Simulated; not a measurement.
**GeSe: convergence and level of theory in optics**

How far do the settings move the optical read-outs of GeSe? The cell comes from an older database entry, whose edges can differ from later determinations, mostly by under a per cent.

Calculated with an electronic-structure code; DFT, PBE, plane-wave PAW, default files, scalar-relativistic, independent-particle optical response without local fields.

The database entry behind the starting cell differs from later determinations by our own check (about 0.3 % short), so it need not match the best structure at ambient conditions.

## (1) Starting point

It takes space group Pnma (No. 62, orthorhombic). Conventional cell: a = 10.790 Å, b = 3.820 Å, c = 4.380 Å, α = 90.00°, β = 90.00°, γ = 90.00°. Nearest to Se lie 3 Ge at 2.54 to 2.58 Å. Nearest to Ge lie 3 Se at 2.54 to 2.58 Å. Farther neighbours and most contacts between anions are not listed.

## (2) Spectrum

With the density converged, the vertical transitions are summed over the zone.

input.yaml

```yaml
crystal:
  lattice:
    - [10.79, 0.0, 0.0]
    - [0.0, 3.82, 0.0]
    - [0.0, 0.0, 4.38]
  atoms:
    - { symbol: Se, position: [0.148, 0.25, 0.503] }
    - { symbol: Se, position: [0.648, 0.25, 0.997] }
    - { symbol: Se, position: [0.352, 0.75, 0.003] }
    - { symbol: Se, position: [0.852, 0.75, 0.497] }
    - { symbol: Ge, position: [0.879, 0.25, 0.106] }
    - { symbol: Ge, position: [0.379, 0.25, 0.394] }
    - { symbol: Ge, position: [0.621, 0.75, 0.606] }
    - { symbol: Ge, position: [0.121, 0.75, 0.894] }
kpoints:
  mp_grid: { grid: [2, 6, 5] }
scf:
  occupations: { method: fixed }
hamiltonian:
  xc: pbe
  pseudopotentials: { kind: paw }
output:
  optics:
    e_range: [0, 14]
    de: 0.05
    sigma: 0.15
    nscf_kmesh: { grid: [2, 6, 6] }
    bands: { spectra_wanted_up_to: 14 }
```

Run with:

```console
dft run input.yaml --threads 4 --pin off --max-ram 8192MiB --backend cpu --events-out ev --progress --plain --runs-dir out
```

Numbers of over 12 decimals in the logs are rounded to 6 here.

What it wrote:

```text
[...]
Crystal: 8 atoms, lattice volume = 180.534 Å³
Basis set: ecut = 420 eV, 3547 PW (Γ)
Bands: 72, of which v1, the nominal top of the filled ones, is band 60 counted from 1 (59 counted from 0)
[...]
Space group: Pnma (ITA 62), of the structure as read, at distance tolerance 5.7e-5 Å
k-points: 24 of 60
[...]
preconditioner: auto → Resta (q_TF=auto, 2.549 Å⁻¹)  ε∞=2.7  [insulator: Δε(μ)=0.725 eV  Ē_g=18.719 eV  n_scr=56 (ndim 8)  ℏωp=24.7 eV  f_vac=0.000  ε∞_Penn≈2.7]
[...]
SCF 1 converged in 10 iterations: F = -39057.906293 eV  dr2 = 1.12e-12
[...]
SCF converged after 10 iterations
Free energy (F): -39057.906293 eV
[...]
Fermi energy:    8.799328 eV
[...]
(head of the table of spectra)
# eps_inf(xx yy zz) = 17.839810 19.565050 18.543468
# eps_inf_bands = all
# eps_inf_summed_bands(xx yy zz) = 17.782331 19.507726 18.486008
# eps_inf_completed(xx yy zz) = 17.839810 19.565050 18.543468
# k_sum = mesh_cells
# eps2_relative_error = 0.0010
# eps_inf_relative_error = 0.0038
# f_sum_n_eff(xx yy zz) = 42.932029 43.001835 42.934667 of n_electrons = 120.000000
# f_sum_n_eff_momentum_only(xx yy zz) = 41.290709 41.452214 41.396843
# n_bands = 122
# n_bands_set_by = photon_energy
# valid_up_to_ev = 21.760355
# evaluated_top_ev = 73.400000
# all_electron_strengths = true
# band_completion = completed
# lanczos_steps = 6
# wanted_up_to_ev = 14.000000
# change_inside_cells = 0.0003 (estimated)
```

Run time: 4.9 min. Hardware: 4 threads of AMD EPYC 7R43, shared host; peak memory 2.7 GiB; 16 min of CPU time.

Numbers from this step:

```
electronic dielectric constant ε∞, mean over x, y and z (by symmetry where fewer were run)                                                          : 18.65
absorption onset, first axis (α over 10⁴ cm⁻¹, or the direct gap if that lies higher)                                                               : 1.168 eV
main peak of Im epsilon, first axis                                                                                                                 : 3.849 eV
photocurrent from vertical transitions in a film 500 nm thick on a perfect mirror (two passes), AM1.5G, no front reflection, all carriers collected : 40.91 mA/cm²
least direct gap on the mesh                                                                                                                        : 0.7327 eV
bands summed                                                                                                                                        : 122
spectra valid up to                                                                                                                                 : 21.76 eV
program's estimate of the k-sum error in Im epsilon                                                                                                 : 0.1 %
electrons in the f-sum                                                                                                                              : 42.93
```

The Im ε has structure finer than the step of the table below, so its rows give means over 0.25 eV, whole bins alone (the curve runs from 0 to 14 eV). Peaks (eV: height): E ∥ x 2.050: 21.3, 3.850: 22.8; E ∥ y 2.400: 31.8; E ∥ z 2.950: 30.7.

Table of Im ε by photon energy; means over each step:

```tsv
photon energy (eV)	E ∥ x	E ∥ y	E ∥ z
0.25	0	0	0
0.50	7.7e-5	0	0.00428
0.75	0.00534	1.8e-4	0.0977
1.00	0.160	0.0195	0.701
1.25	2.04	0.423	3.15
1.50	8.07	4.11	7.98
1.75	15.4	13.2	12.2
2.00	20.1	22.2	14.2
2.25	18.6	30.0	16.9
2.50	16.9	30.8	20.6
2.75	16.6	29.1	26.5
3.00	17.3	27.9	29.7
3.25	20.5	24.8	27.1
3.50	21.5	22.7	27.3
3.75	22.2	21.7	24.1
4.00	21.0	18.8	20.0
4.25	17.8	14.7	16.3
4.50	15.7	11.9	12.9
4.75	14.2	10.6	10.5
5.00	12.7	10.1	8.92
5.25	11.8	9.07	7.98
5.50	11.0	8.68	7.25
5.75	9.04	8.11	6.26
6.00	6.73	6.23	5.30
6.25	5.46	5.03	4.61
6.50	4.36	4.03	4.07
6.75	3.50	3.67	3.89
7.00	3.19	3.40	3.23
7.25	3.35	2.84	2.76
7.50	3.36	2.87	2.69
7.75	3.21	3.21	2.76
8.00	2.96	3.16	2.79
8.25	2.81	2.89	2.79
8.50	2.66	2.62	3.07
8.75	2.57	2.75	3.35
9.00	3.01	2.86	3.23
9.25	3.18	2.49	2.76
9.50	2.89	2.29	2.33
9.75	3.00	2.18	2.21
10.00	2.69	1.96	2.13
10.25	2.27	1.86	2.13
10.50	1.92	1.83	2.11
10.75	1.59	1.67	2.13
11.00	1.41	1.47	2.05
11.25	1.32	1.31	1.81
11.50	1.21	1.17	1.59
11.75	1.11	1.07	1.38
12.00	0.976	0.997	1.20
12.25	0.830	0.893	1.06
12.50	0.715	0.814	0.914
12.75	0.644	0.775	0.800
13.00	0.620	0.679	0.735
13.25	0.583	0.609	0.679
13.50	0.548	0.569	0.618
13.75	0.528	0.532	0.570
```

## (3) Functional LDA

The cell stays as it is, so only the potential changes with the functional.

This step: DFT, LDA, plane-wave PAW, default files, scalar-relativistic, independent-particle optical response without local fields.

Edit input.yaml of step 2 so:

```diff
@@ -19,3 +19,3 @@
 hamiltonian:
-  xc: pbe
+  xc: lda
   pseudopotentials: { kind: paw }
```

What it wrote:

```text
[...]
Crystal: 8 atoms, lattice volume = 180.534 Å³
Basis set: ecut = 420 eV, 3547 PW (Γ)
Bands: 72, of which v1, the nominal top of the filled ones, is band 60 counted from 1 (59 counted from 0)
[...]
k-points: 24 of 60
[...]
SCF 1 converged in 10 iterations: F = -38397.588610 eV  dr2 = 8.01e-13
[...]
SCF converged after 10 iterations
Free energy (F): -38397.588610 eV
[...]
Fermi energy:    8.481300 eV
[...]
(head of the table of spectra)
# eps_inf(xx yy zz) = 18.744105 20.543642 19.508213
# eps_inf_bands = all
# eps_inf_summed_bands(xx yy zz) = 18.686217 20.485884 19.450312
# eps_inf_completed(xx yy zz) = 18.744105 20.543642 19.508213
# k_sum = mesh_cells
# eps2_relative_error = 0.0012
# eps_inf_relative_error = 0.0037
# f_sum_n_eff(xx yy zz) = 42.895102 42.961311 42.896524 of n_electrons = 120.000000
# f_sum_n_eff_momentum_only(xx yy zz) = 41.307884 41.462931 41.414943
# n_bands = 122
# n_bands_set_by = photon_energy
# valid_up_to_ev = 21.713001
# evaluated_top_ev = 73.550000
# all_electron_strengths = true
# band_completion = completed
# lanczos_steps = 7
# wanted_up_to_ev = 14.000000
# change_inside_cells = 0.0004 (estimated)
```

It took 4 min on 4 threads; peak memory 2.7 GiB.

Numbers from this step:

| Property | Result |
| --- | --- |
| electronic dielectric constant ε∞, mean over x, y and z (by symmetry where fewer were run) | 19.60 |
| absorption onset, first axis (α over 10⁴ cm⁻¹, or the direct gap if that lies higher) | 1.117 eV |
| main peak of Im epsilon, first axis | 3.794 eV |
| photocurrent from vertical transitions in a film 500 nm thick on a perfect mirror (two passes), AM1.5G, no front reflection, all carriers collected | 43.18 mA/cm² |
| least direct gap on the mesh | 0.6810 eV |
| spectra valid up to | 21.71 eV |
| program's estimate of the k-sum error in Im epsilon | 0.12 % |
| electrons in the f-sum | 42.90 |

The Im ε, E ∥ x has structure finer than the step of the table below, so its rows give means over 0.25 eV, whole bins alone (the curve runs from 0 to 14 eV). Peaks (eV: height): base run 2.050: 21.3, 3.850: 22.8; functional LDA 2.000: 22.5, 3.800: 23.3.

The runs together, line E ∥ x. Table of Im ε, E ∥ x by photon energy; means over each step:

```tsv
photon energy (eV)	base run	functional LDA
0.50	7.7e-5	2.7e-4
0.75	0.00534	0.0158
1.00	0.160	0.336
1.25	2.04	3.05
1.50	8.07	10.4
1.75	15.4	18.4
2.00	20.1	21.8
2.25	18.6	18.3
2.50	16.9	17.5
2.75	16.6	17.4
3.00	17.3	19.2
3.25	20.5	21.5
3.50	21.5	21.5
3.75	22.2	22.8
4.00	21.0	20.4
4.25	17.8	17.4
4.50	15.7	15.4
4.75	14.2	14.0
5.00	12.7	12.5
5.25	11.8	11.7
5.50	11.0	10.6
5.75	9.04	8.39
6.00	6.73	6.32
6.25	5.46	5.16
6.50	4.36	4.06
6.75	3.50	3.29
7.00	3.19	3.08
7.25	3.35	3.30
7.50	3.36	3.30
7.75	3.21	3.11
8.00	2.96	2.89
8.25	2.81	2.76
8.50	2.66	2.59
8.75	2.57	2.57
9.00	3.01	3.08
9.25	3.18	3.09
9.50	2.89	2.87
9.75	3.00	2.98
10.00	2.69	2.63
10.25	2.27	2.23
10.50	1.92	1.86
10.75	1.59	1.55
11.00	1.41	1.39
11.25	1.32	1.30
11.50	1.21	1.19
11.75	1.11	1.08
12.00	0.976	0.948
12.25	0.830	0.813
12.50	0.715	0.703
12.75	0.644	0.640
13.00	0.620	0.618
13.25	0.583	0.575
13.50	0.548	0.549
13.75	0.528	0.524
```

ε∞ goes from 18.6 to 19.6, the least direct gap goes from 0.733 to 0.681 eV, the onset goes from 1.17 to 1.12 eV and the main peak goes from 3.85 to 3.79 eV, at about the same cost.

## (4) Summary of results

```json
{
  "electronic dielectric constant ε∞, mean over x, y and z (by symmetry where fewer were run) (independent particles)": "18.6",
  "absorption onset, first axis (α over 10⁴ cm⁻¹, or the direct gap if that lies higher)": "1.17 eV",
  "main peak of Im epsilon, first axis": "3.85 eV",
  "photocurrent from vertical transitions in a film 500 nm thick on a perfect mirror (two passes), AM1.5G, no front reflection, all carriers collected": "40.9 mA/cm²"
}
```

What this shows: ε∞ moves in “functional LDA” (+5 %). The absorption coefficient passes 10⁴ cm⁻¹ only at 1.17 eV, 0.43 eV above the least direct gap: the lowest transitions are weak or forbidden for this polarisation, or few states take part. Excitons and phonon-assisted transitions are missing, and so are local fields; PBE gaps are as a rule too small, which pulls the onset down and ε∞ up. In the base run ε includes the program's bounded estimate of what the bands above those summed add.

[Logs are printed without paths, hosts, clocks, repeated set-up lines and the standing remarks that a program may print on its own settings, such as how far it seeks lower states.]

[Hosts, paths, dates, database ids (printed as entryN), source tags and the programs' standing remarks are cut or masked in the printed files.]
